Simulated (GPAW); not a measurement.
# A resonance of the O K edge of Cu2O (Cuprite, Pn-3m) against bond length

The cell was scaled uniformly, with the atoms at fixed fractional places, and the O K spectrum of atom 5 (4 Cu at 1.84 Å (tetrahedral, site symmetry -43m) at V × 1) was computed each time (GPAW, PBE + U (Cu 5 eV), full core hole (charged cell), 12-atom cell with 6.0 Å between holes, 6×6×6 k points, dipole transitions, Gaussian full width 0.9 eV up to 4 eV, rising linearly to 3.5 eV at 25 eV). One of the maxima over 12 eV that can be followed through the series is drawn at random; its energy counts from each run's own zero, the lowest empty level, and is refined by a parabola through three grid points.

| volume | nearest distance R (Å) | maximum (eV) |
| --- | --- | --- |
| V × 0.94 | 1.807 | 12.79 |
| V × 0.97 | 1.826 | 12.62 |
| V × 1 | 1.845 | 12.46 |
| V × 1.03 | 1.863 | ? |
| V × 1.06 | 1.881 | 12.17 |

The database entry behind the starting cell differs from later determinations by our own check (0.1 to 0.3 % short, probably kX units), so it need not match the best structure at ambient conditions.

Question: A scattering resonance should follow E = a + b/R². Fit this to the given rows and predict the maximum at V × 1.03.

With x = 1/R²: 0.30626, 0.29992, 0.29377 and 0.28263 Å⁻², mean 0.29564; the mean of E is 12.510 eV. Σ(x − x̄)(E − Ē) = 0.007961 and Σ(x − x̄)² = 0.0003039, so b = 26.2 eV Å² and a = 12.510 − 26.2 × 0.29564 = 4.76 eV. The line passes the given rows within 0.00 eV. At R = 1.863 Å, x = 0.28812 and E = 12.31 eV. The run gives 12.31 eV: the interpolation misses by +0.00 eV, against a total move of 0.62 eV over the series. The offset a shouldn't be read as the rule's energy origin: the zero itself moves with volume. Over so small a range of R any smooth trend fits this form. The hole lies in one spin channel, while the script sums the empty states of both and takes the lower zero; where the two channels are split, this blurs and shifts the curve. The starting moments shrank to 0.00 μB or less, so this is hardly a magnetic state.

Wall times in the study that this comes from, which may hold more runs than are used here (GPAW, PBE+U, spin-polarised, Cu2O, cutoff 500 eV), all on 4 MPI ranks of Arm Neoverse V1, shared host:

| run | atoms | k-mesh | spectrum's k-mesh | empty bands | core hole | wall time |
| --- | --- | --- | --- | --- | --- | --- |
| SCF | 6 | 6×6×6 | – | – | – | 42 s |
| core-level spectrum | 12 | 4×4×4 | 6×6×6 | 95 | FCH | 5.3 min |
| core-level spectrum | 12 | 4×4×4 | 6×6×6 | 89 | FCH | 5 min |
| core-level spectrum | 12 | 4×4×4 | 6×6×6 | 92 | FCH | 5.2 min |
| core-level spectrum | 12 | 4×4×4 | 6×6×6 | 98 | FCH | 5.7 min |
| core-level spectrum | 12 | 4×4×4 | 6×6×6 | 100 | FCH | 6.2 min |

[Hosts, paths, dates, database ids (printed as entryN), source tags and the programs' standing remarks are cut or masked in the printed files.]

[Lists of maxima count a maximum above −3 eV only where it reaches 4 % of the highest in the window and stands out from its surroundings by 2 % of it (1.5 % where it reaches 55 %); shoulders and weaker maxima are passed over, and of the rest the first, up to two pre-edge ones and the few strongest are named.]
